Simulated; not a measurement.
**InP: band edges against volume**

Wanted: the band edges of InP over a range of volumes.

Method: DFT LDA, scalar-relativistic, plane waves, PAW.

Most raw output is cut from this account.

The database entry behind the starting cell differs from later determinations by our own check (0.1 to 0.3 % short, probably kX units), so it need not match the best structure at ambient conditions.

### Step 1. The structure

Symmetry: F-43m, No. 216, cubic system. Conventional cell: a = 5.861 Å, b = 5.861 Å, c = 5.861 Å, α = 90.00°, β = 90.00°, γ = 90.00°. Nearest to In lie 4 P at 2.54 Å. P has 4 In at 2.54 Å nearest. Farther neighbours are not listed.

### Step 2. Run at the given cell

The cell keeps its given size, so that the results do not carry the functional's error in volume. Symmetry or small forces leave the ions in place.

File input.yaml:

```yaml
crystal:
  lattice:
    - [0.0, 2.9305, 2.9305]
    - [2.9305, 0.0, 2.9305]
    - [2.9305, 2.9305, 0.0]
  atoms:
    - { symbol: In, position: [0.0, 0.0, 0.0] }
    - { symbol: P, position: [0.75, 0.75, 0.75] }
kpoints:
  mp_grid: { grid: [10, 10, 10] }
hamiltonian:
  xc: lda
scf:
  occupations: { method: gaussian, width: 0.02 }
output:
  forces: true
  stress: true
  eigenvalues: true
  populations: true
  write_density: true
  write_potential: true
  elf: true
  volumetric_format: npy
```

Started as:

```
dft run input.yaml --threads 4 --pin off --max-ram 8192MiB --backend cpu --events-out ev --progress --plain --runs-dir out
```

The job ended after 0.67 s (4 threads of Intel Xeon 6975P-C (Granite Rapids), shared host; peak memory 0.51 GiB; 2 s of CPU time).

Numbers from this step:

| Property | Result |
| --- | --- |
| free energy | -6183.5493 eV |
| pressure | -1.198 GPa |
| energy per atom | -3091.7747 eV |
| volume per atom | 25.17 Å³/atom |
| VBM k | 0, 0, 0 |
| CBM k | 0, 0, 0 |
| gap on the ground-state mesh | 0.4823 eV |
| direct gap on the ground-state mesh | 0.4823 eV |

ELF in the ac plane of a cell with a along [110], b along [-110] and c along [001] of the cube at fractional y = 0.000, with atoms of In and P within 0.2 Å of it. It is the smooth field of the valence electrons, not physical close to the nuclei.

Ten even steps from '0' (0.00) to '9' (0.86), each cell a mean:
```
01222222221002222222220
12221001232123221012232
22210000122222210001222
22110000112222100000122
11000000001111000000011
00000000000000000000000
00001110000000001110000
00013443100000123432000
00146776410001357875300
01468888631002578887520
12687447852114785458741
23795005973225882028852
23797118973225894049842
22489779842223699799632
01258998521012379997321
00235665320001246664210
```
Columns run along a (8.3 Å), rows up along c (5.9 Å), edges of the conventional cell, whose origin can differ from the input's. Atoms in or near the plane, at fractional coordinates: In at (0.50, 0.00), In at (0.00, 0.00), P at (0.75, 0.25), P at (0.25, 0.25).

Valence density in the ac plane of a cell with a along [110], b along [-110] and c along [001] of the cube at fractional y = 0.000, with atoms of In and P within 0.2 Å of it. It is the smooth field of the valence electrons, not physical close to the nuclei.

Ten steps, logarithmic in the rise over the least value, from '_' (0 e/Å³) to '@' (11 e/Å³), each cell a mean:
```
@@%%++::..____..::++%%@@%%**--....__....--**@@
##++--..________..--++##**==::..______..::==**
----..____________..------::..__________..::--
....________________........______________....
______________________________________________
______________________________________________
______________________________________________
________......__________________......________
______..::::::::..____________..::::::..______
____..::--------::..________..::------::..____
____..------------..______..::----------::..__
....::----..::----::........--==--..--==--....
::::::--==::--==--::::::::::--==--::--==--::::
++==----========----==++==----========------==
%%**==------------==##%%##++--------------++##
@@%%++::::::::::--++%%@@@@##--::::::::::==##@@
```
Columns run along a (8.3 Å), rows up along c (5.9 Å), edges of the conventional cell, whose origin can differ from the input's. Atoms in or near the plane, at fractional coordinates: In at (0.50, 0.00), In at (0.00, 0.00), P at (0.75, 0.25), P at (0.25, 0.25).

Electrostatic potential energy in the ac plane of a cell with a along [110], b along [-110] and c along [001] of the cube at fractional y = 0.000, with atoms of In and P within 0.2 Å of it. With pseudopotentials it is smooth inside the atoms' cores, unlike the true potential.

Ten even steps from '_' (-51 eV) to '@' (11 eV), each cell a mean:
```
::::++%%@@@@@@@@%%++::::::--##@@@@@@@@@@##--::
--==##@@@@@@@@@@@@##==----**%%@@@@@@@@@@%%++--
##%%%%@@@@@@@@@@@@%%######%%@@@@@@@@@@@@@@%%##
@@@@@@@@@@@@@@@@@@@@@@@@@@@@@@@@@@@@@@@@@@@@@@
@@@@@@@@@@@@@@@@@@@@@@@@@@@@@@@@@@@@@@@@@@@@@@
@@@@@@@@@@@@@@@@@@@@@@@@@@@@@@@@@@@@@@@@@@@@@@
@@@@@@@@@@@@@@@@@@@@@@@@@@@@@@@@@@@@@@@@@@@@@@
@@@@@@@@@@@@@@@@@@@@@@@@@@@@@@@@@@@@@@@@@@@@@@
@@@@@@@@@@@@@@@@@@@@@@@@@@@@@@@@@@@@@@@@@@@@@@
@@@@@@@@%%****%%@@@@@@@@@@@@@@%%##**##%%@@@@@@
@@@@@@%%==....==%%@@@@@@@@@@@@**::__::**@@@@@@
@@@@@@##..____..##@@@@@@@@@@%%==______==%%@@@@
%%%%@@##::____::##@@%%%%%%@@%%++______++%%@@%%
++**%%%%**----**%%%%**++++##%%##==::==##%%##++
::--**%%%%%%%%%%%%**--::::==##%%%%%%%%%%##==::
::::++%%@@@@@@@@%%++::::::--##@@@@@@@@@@##--::
```
Columns run along a (8.3 Å; values clipped at the 3rd and 97th percentile), rows up along c (5.9 Å), edges of the conventional cell, whose origin can differ from the input's. Atoms in or near the plane, at fractional coordinates: In at (0.50, 0.00), In at (0.00, 0.00), P at (0.75, 0.25), P at (0.25, 0.25).

### Step 3. Another volume, V/V0 1.06

The next volume of the series.

The cell differs from the one that the last finished run ended in (a 4.144 → 4.226 Å, b 4.144 → 4.226 Å, c 4.144 → 4.226 Å).

input.yaml, the sections that differ from step 2:

```yaml
crystal:
  lattice:
    - [0.0, 2.9879753761, 2.9879753761]
    - [2.9879753761, 0.0, 2.9879753761]
    - [2.9879753761, 2.9879753761, 0.0]
  atoms:
    - { symbol: In, position: [0.0, 0.0, 0.0] }
    - { symbol: P, position: [0.75, 0.75, 0.75] }
output:
  forces: true
  stress: true
  eigenvalues: true
# kpoints, hamiltonian, scf: as in step 2
```

The job ended after 0.56 s (4 threads; peak memory 0.5 GiB).

This step gave:

```yaml
free_energy: -6183.4936 eV
pressure: -4.522 GPa
energy_per_atom: -3091.7468 eV
volume_per_atom: 26.68 Å³/atom
gap_on_the_ground_state_mesh: 0.1658 eV
direct_gap_on_the_ground_state_mesh: 0.1658 eV
```

Between step 2 and this run (V/V0 1.06) the value for the gap on the ground-state mesh moves from 0.482 eV to 0.166 eV.

### Step 4. Bands over the whole zone, band mesh 14×14×14, V/V0 1.06

Transport needs the bands over the whole zone. They are solved at fixed density on 14×14×14 points, with empty bands.

input.yaml, the sections that differ from step 3:

```yaml
kpoints:
  mp_grid: { grid: [10, 10, 10] }
  band_path:
    path:
      - [[0.0, 0.0, 0.0], [-0.5, -0.5, 0.0], [-0.375, -0.375, 0.25]]
      - [[-0.375, 0.0, 0.375], [0.0, 0.0, 0.0], [0.0, 0.0, 0.5], [-0.5, -0.25, 0.25], [-0.5, -0.5, 0.0]]
    npoints: 8
scf:
  occupations: { method: gaussian, width: 0.01 }
  n_extra_bands: 8
output:
  eigenvalues: true
  boltztrap: { nscf_kmesh: [14, 14, 14] }
checkpoint:
  read: start.run
  write: ck
  compress: false
  write_wavefunctions: false
  write_every: 100000
# crystal, hamiltonian: as in step 3
```

Run time: 1.3 s. Hardware: 4 threads; peak memory 0.51 GiB.

This step gave:

```
gap on the ground-state mesh        : 0.1657 eV
direct gap on the ground-state mesh : 0.1657 eV
```

The electronic bands at the labelled points (eV, zero at the Fermi level of the run; v1 is the highest filled band, c1 the lowest empty one):

| point | v3 | v2 | v1 | c1 | c2 | c3 | c4 |
| --- | --- | --- | --- | --- | --- | --- | --- |
| Γ | -0.08 | -0.08 | -0.08 | 0.08 | 3.87 | 3.87 | 3.87 |
| halfway | -3.48 | -1.40 | -1.40 | 2.28 | 2.73 | 6.02 | 6.02 |
| X | -5.71 | -2.25 | -2.25 | 1.61 | 2.03 | 8.55 | 8.94 |
| halfway | -5.68 | -2.65 | -2.16 | 1.86 | 2.62 | 7.85 | 8.23 |
| U | -5.58 | -3.18 | -1.89 | 2.14 | 4.06 | 7.13 | 7.14 |
| jump to K | -5.58 | -3.18 | -1.89 | 2.14 | 4.06 | 7.13 | 7.14 |
| halfway | -3.88 | -1.97 | -0.62 | 2.38 | 4.35 | 4.74 | 4.94 |
| Γ | -0.08 | -0.08 | -0.08 | 0.08 | 3.87 | 3.87 | 3.87 |
| halfway | -3.51 | -0.60 | -0.60 | 1.36 | 4.54 | 4.54 | 4.91 |
| L | -5.63 | -0.99 | -0.99 | 1.08 | 4.60 | 4.60 | 6.69 |
| halfway | -5.49 | -2.64 | -1.61 | 2.77 | 3.99 | 5.54 | 6.81 |
| W | -5.58 | -2.85 | -2.80 | 3.94 | 4.08 | 5.17 | 5.96 |
| halfway | -5.65 | -2.57 | -2.55 | 2.50 | 2.81 | 7.21 | 7.29 |
| X | -5.71 | -2.25 | -2.25 | 1.61 | 2.03 | 8.55 | 8.94 |

On this path the gap is direct, 0.17 eV, with the valence top at Γ and the conduction bottom at Γ.

### Step 5. Curvature at the band edges, V/V0 1.06

Central differences along 13 directions give the curvature at each extremum. Two step lengths are used, which the caption names.

input.yaml, the sections that differ from step 4:

```yaml
kpoints:
  mp_grid: { grid: [10, 10, 10] }
output:
  eigenvalues: true
  eigenstates:
    kpoints:
      - [0.0, 0.0, 0.0]
      - [0.0, 0.003804408, 0.003804408]
      - [0.003804408, 0.0, 0.003804408]
      - [0.003804408, 0.003804408, 0.0]
      - [0.002690123, 0.002690123, 0.005380246]
      - [-0.002690123, 0.002690123, 0.0]
      - [0.002690123, 0.005380246, 0.002690123]
      - [-0.002690123, 0.0, 0.002690123]
      [... 98 more points cut here ...]
# crystal, hamiltonian, scf, checkpoint: as in step 4
```

Elapsed: 1.2 s, on 4 threads; peak memory 0.51 GiB; 4.1 s of CPU time.

This step gave:

```yaml
gap: 0.1657 eV
least_direct_gap_at_the_extrema: 0.1657 eV
```

Principal masses from central differences at 0.008 and 0.03 1/Å; none where several bands meet, where no mass tensor could be fitted or where the gap at the point is too small for a parabola. Band extrema:

| band | point | k1 | k2 | k3 | valleys in the zone | degeneracy | E - E_VBM (eV) | direct gap there (eV) | m1 (m_e) | m2 (m_e) | m3 (m_e) | DOS mass of one valley (m_e) | conductivity mass (m_e) | non-parabolicity (1/eV) |
| --- | --- | --- | --- | --- | --- | --- | --- | --- | --- | --- | --- | --- | --- | --- |
| conduction | Γ | 0 | 0 | 0 | 1 | 1 | 0.1657 | 0.1657 | 0.0151 | 0.0151 | 0.0151 | 0.0151 | 0.0151 | 5.1 |
| valence | Γ | 0 | 0 | 0 | 1 | 3 | 0 | 0.1657 | - | - | - | - | - | - |

Cartesian directions of the cell. Directional masses, by row:

| band | point | branch from the edge | offset from the edge (eV) | m along 100 (m_e) | m along 010 (m_e) | m along 001 (m_e) | m along 110 (m_e) | m along 101 (m_e) | m along 011 (m_e) | m along 111 (m_e) |
| --- | --- | --- | --- | --- | --- | --- | --- | --- | --- | --- |
| conduction | Γ | 1 | 0 | 0.0151 | 0.0151 | 0.0151 | 0.0151 | 0.0151 | 0.0151 | 0.0151 |
| valence | Γ | 1 | 0 | 0.452 | 0.452 | 0.452 | 2.61 | 2.61 | 2.61 | 1.01 |
| valence | Γ | 2 | 0 | 0.452 | 0.452 | 0.452 | 0.452 | 0.452 | 0.452 | 1.01 |
| valence | Γ | 3 | 0 | 0.0151 | 0.0151 | 0.0151 | 0.0147 | 0.0147 | 0.0147 | 0.0146 |

The band alignment (eV, zero at the valence-band maximum):

|  | energy (eV) |
| --- | --- |
| conduction Γ | 0.17 |
| valence Γ | 0.00 |
| valence Γ | 0.00 |
| valence Γ | 0.00 |

At V/V0 = 1.06 the gap is 0.17 eV, from Γ to Γ.

### Step 6. Another volume, V/V0 1.03

The cell differs from the one that the last finished run ended in (a 4.226 → 4.185 Å, b 4.226 → 4.185 Å, c 4.226 → 4.185 Å).

File input.yaml:

```yaml
crystal:
  lattice:
    - [0.0, 2.9595167386, 2.9595167386]
    - [2.9595167386, 0.0, 2.9595167386]
    - [2.9595167386, 2.9595167386, 0.0]
  atoms:
    - { symbol: In, position: [0.0, 0.0, 0.0] }
    - { symbol: P, position: [0.75, 0.75, 0.75] }
kpoints:
  mp_grid: { grid: [10, 10, 10] }
hamiltonian:
  xc: lda
scf:
  occupations: { method: gaussian, width: 0.02 }
output:
  forces: true
  stress: true
  eigenvalues: true
```

Run time: 0.52 s. Hardware: 4 threads; peak memory 0.49 GiB.

The run ends at a pressure of -3.00 GPa.

### Step 7. Band mesh and path, band mesh 14×14×14, V/V0 1.03

input.yaml, the sections that differ from step 6:

```yaml
kpoints:
  mp_grid: { grid: [10, 10, 10] }
  band_path:
    path:
      - [[0.0, 0.0, 0.0], [-0.5, -0.5, 0.0], [-0.375, -0.375, 0.25]]
      - [[-0.375, 0.0, 0.375], [0.0, 0.0, 0.0], [0.0, 0.0, 0.5], [-0.5, -0.25, 0.25], [-0.5, -0.5, 0.0]]
    npoints: 8
scf:
  occupations: { method: gaussian, width: 0.01 }
  n_extra_bands: 8
output:
  eigenvalues: true
  boltztrap: { nscf_kmesh: [14, 14, 14] }
checkpoint:
  read: start.run
  write: ck
  compress: false
  write_wavefunctions: false
  write_every: 100000
# crystal, hamiltonian: as in step 6
```

Wall time 1.3 s (4 threads); peak memory 0.51 GiB; 4.4 s of CPU time.

The electronic bands at the labelled points (eV, zero at the Fermi level of the run; v1 is the highest filled band, c1 the lowest empty one):

| point | v3 | v2 | v1 | c1 | c2 | c3 | c4 |
| --- | --- | --- | --- | --- | --- | --- | --- |
| Γ | -0.16 | -0.16 | -0.16 | 0.16 | 3.80 | 3.80 | 3.80 |
| halfway | -3.57 | -1.53 | -1.53 | 2.18 | 2.74 | 6.02 | 6.02 |
| X | -5.91 | -2.42 | -2.42 | 1.49 | 1.96 | 8.64 | 9.06 |
| halfway | -5.87 | -2.84 | -2.32 | 1.75 | 2.56 | 7.91 | 8.29 |
| U | -5.77 | -3.39 | -2.05 | 2.06 | 4.05 | 7.13 | 7.15 |
| jump to K | -5.77 | -3.39 | -2.05 | 2.06 | 4.05 | 7.13 | 7.15 |
| halfway | -4.00 | -2.13 | -0.72 | 2.41 | 4.32 | 4.69 | 4.89 |
| Γ | -0.16 | -0.16 | -0.16 | 0.16 | 3.80 | 3.80 | 3.80 |
| halfway | -3.63 | -0.70 | -0.70 | 1.36 | 4.49 | 4.49 | 4.92 |
| L | -5.85 | -1.11 | -1.11 | 1.07 | 4.53 | 4.53 | 6.68 |
| halfway | -5.68 | -2.82 | -1.75 | 2.78 | 3.90 | 5.53 | 6.82 |
| W | -5.77 | -3.04 | -3.00 | 3.98 | 4.01 | 5.17 | 5.88 |
| halfway | -5.84 | -2.75 | -2.74 | 2.40 | 2.77 | 7.24 | 7.31 |
| X | -5.91 | -2.42 | -2.42 | 1.49 | 1.96 | 8.64 | 9.06 |

The path shows a direct gap of 0.32 eV (valence top at Γ, conduction bottom at Γ).

### Step 8. Effective masses, V/V0 1.03

input.yaml, the sections that differ from step 7:

```yaml
kpoints:
  mp_grid: { grid: [10, 10, 10] }
output:
  eigenvalues: true
  eigenstates:
    kpoints:
      - [0.0, 0.0, 0.0]
      - [0.0, 0.003768174, 0.003768174]
      - [0.003768174, 0.0, 0.003768174]
      - [0.003768174, 0.003768174, 0.0]
      - [0.002664501, 0.002664501, 0.005329002]
      - [-0.002664501, 0.002664501, 0.0]
      - [0.002664501, 0.005329002, 0.002664501]
      - [-0.002664501, 0.0, 0.002664501]
      [... 151 more points cut here ...]
# crystal, hamiltonian, scf, checkpoint: as in step 7
```

It took 1.4 s on 4 threads; peak memory 0.51 GiB.

At V/V0 = 1.03 the gap is 0.32 eV, from Γ to Γ, against 0.17 eV (Γ to Γ) at 1.06.

### Step 9. Another volume, V/V0 0.97

The cell differs from the one that the last finished run ended in (a 4.185 → 4.102 Å, b 4.185 → 4.102 Å, c 4.185 → 4.102 Å).

File input.yaml:

```yaml
crystal:
  lattice:
    - [0.0, 2.9008969659, 2.9008969659]
    - [2.9008969659, 0.0, 2.9008969659]
    - [2.9008969659, 2.9008969659, 0.0]
  atoms:
    - { symbol: In, position: [0.0, 0.0, 0.0] }
    - { symbol: P, position: [0.75, 0.75, 0.75] }
kpoints:
  mp_grid: { grid: [10, 10, 10] }
hamiltonian:
  xc: lda
scf:
  occupations: { method: gaussian, width: 0.02 }
output:
  forces: true
  stress: true
  eigenvalues: true
```

Run time: 0.54 s. Hardware: 4 threads; peak memory 0.5 GiB; 1.6 s of CPU time.

The run ends at a pressure of 0.95 GPa.

### Step 10. Band mesh and path, band mesh 14×14×14, V/V0 0.97

input.yaml, the sections that differ from step 9:

```yaml
kpoints:
  mp_grid: { grid: [10, 10, 10] }
  band_path:
    path:
      - [[0.0, 0.0, 0.0], [-0.5, -0.5, 0.0], [-0.375, -0.375, 0.25]]
      - [[-0.375, 0.0, 0.375], [0.0, 0.0, 0.0], [0.0, 0.0, 0.5], [-0.5, -0.25, 0.25], [-0.5, -0.5, 0.0]]
    npoints: 8
scf:
  occupations: { method: gaussian, width: 0.01 }
  n_extra_bands: 8
output:
  eigenvalues: true
  boltztrap: { nscf_kmesh: [14, 14, 14] }
checkpoint:
  read: start.run
  write: ck
  compress: false
  write_wavefunctions: false
  write_every: 100000
# crystal, hamiltonian: as in step 9
```

Elapsed: 1.3 s, on 4 threads; peak memory 0.5 GiB; 4.4 s of CPU time.

### Step 11. Effective masses, V/V0 0.97

input.yaml, the sections that differ from step 10:

```yaml
kpoints:
  mp_grid: { grid: [10, 10, 10] }
output:
  eigenvalues: true
  eigenstates:
    kpoints:
      - [0.0, 0.0, 0.0]
      - [0.0, 0.003693537, 0.003693537]
      - [0.003693537, 0.0, 0.003693537]
      - [0.003693537, 0.003693537, 0.0]
      - [0.002611725, 0.002611725, 0.00522345]
      - [-0.002611725, 0.002611725, 0.0]
      - [0.002611725, 0.00522345, 0.002611725]
      - [-0.002611725, 0.0, 0.002611725]
      [... 204 more points cut here ...]
# crystal, hamiltonian, scf, checkpoint: as in step 10
```

It took 1.6 s on 4 threads; peak memory 0.5 GiB; 5.9 s of CPU time.

At V/V0 = 0.97 the gap is 0.65 eV, from Γ to Γ, against 0.32 eV (Γ to Γ) at 1.03.

### Step 12. Another volume, V/V0 0.94

The cell differs from the one that the last finished run ended in (a 4.102 → 4.060 Å, b 4.102 → 4.060 Å, c 4.102 → 4.060 Å).

File input.yaml:

```yaml
crystal:
  lattice:
    - [0.0, 2.8706770916, 2.8706770916]
    - [2.8706770916, 0.0, 2.8706770916]
    - [2.8706770916, 2.8706770916, 0.0]
  atoms:
    - { symbol: In, position: [0.0, 0.0, 0.0] }
    - { symbol: P, position: [0.75, 0.75, 0.75] }
kpoints:
  mp_grid: { grid: [10, 10, 10] }
hamiltonian:
  xc: lda
scf:
  occupations: { method: gaussian, width: 0.02 }
output:
  forces: true
  stress: true
  eigenvalues: true
  write_density: true
  write_potential: true
  elf: true
  volumetric_format: npy
```

It took 0.67 s on 4 threads; peak memory 0.5 GiB; 2 s of CPU time.

The run ends at a pressure of 3.50 GPa.

(Continued in part 2 of 2.)

[Launcher and loader lines and one remark on files are left out of these logs.]

[Logs are printed without paths, hosts, clocks, repeated set-up lines and the standing remarks that a program may print on its own settings, such as how far it seeks lower states.]

[Hosts, paths, dates, database ids (printed as entryN), source tags and the programs' standing remarks are cut or masked in the printed files.]
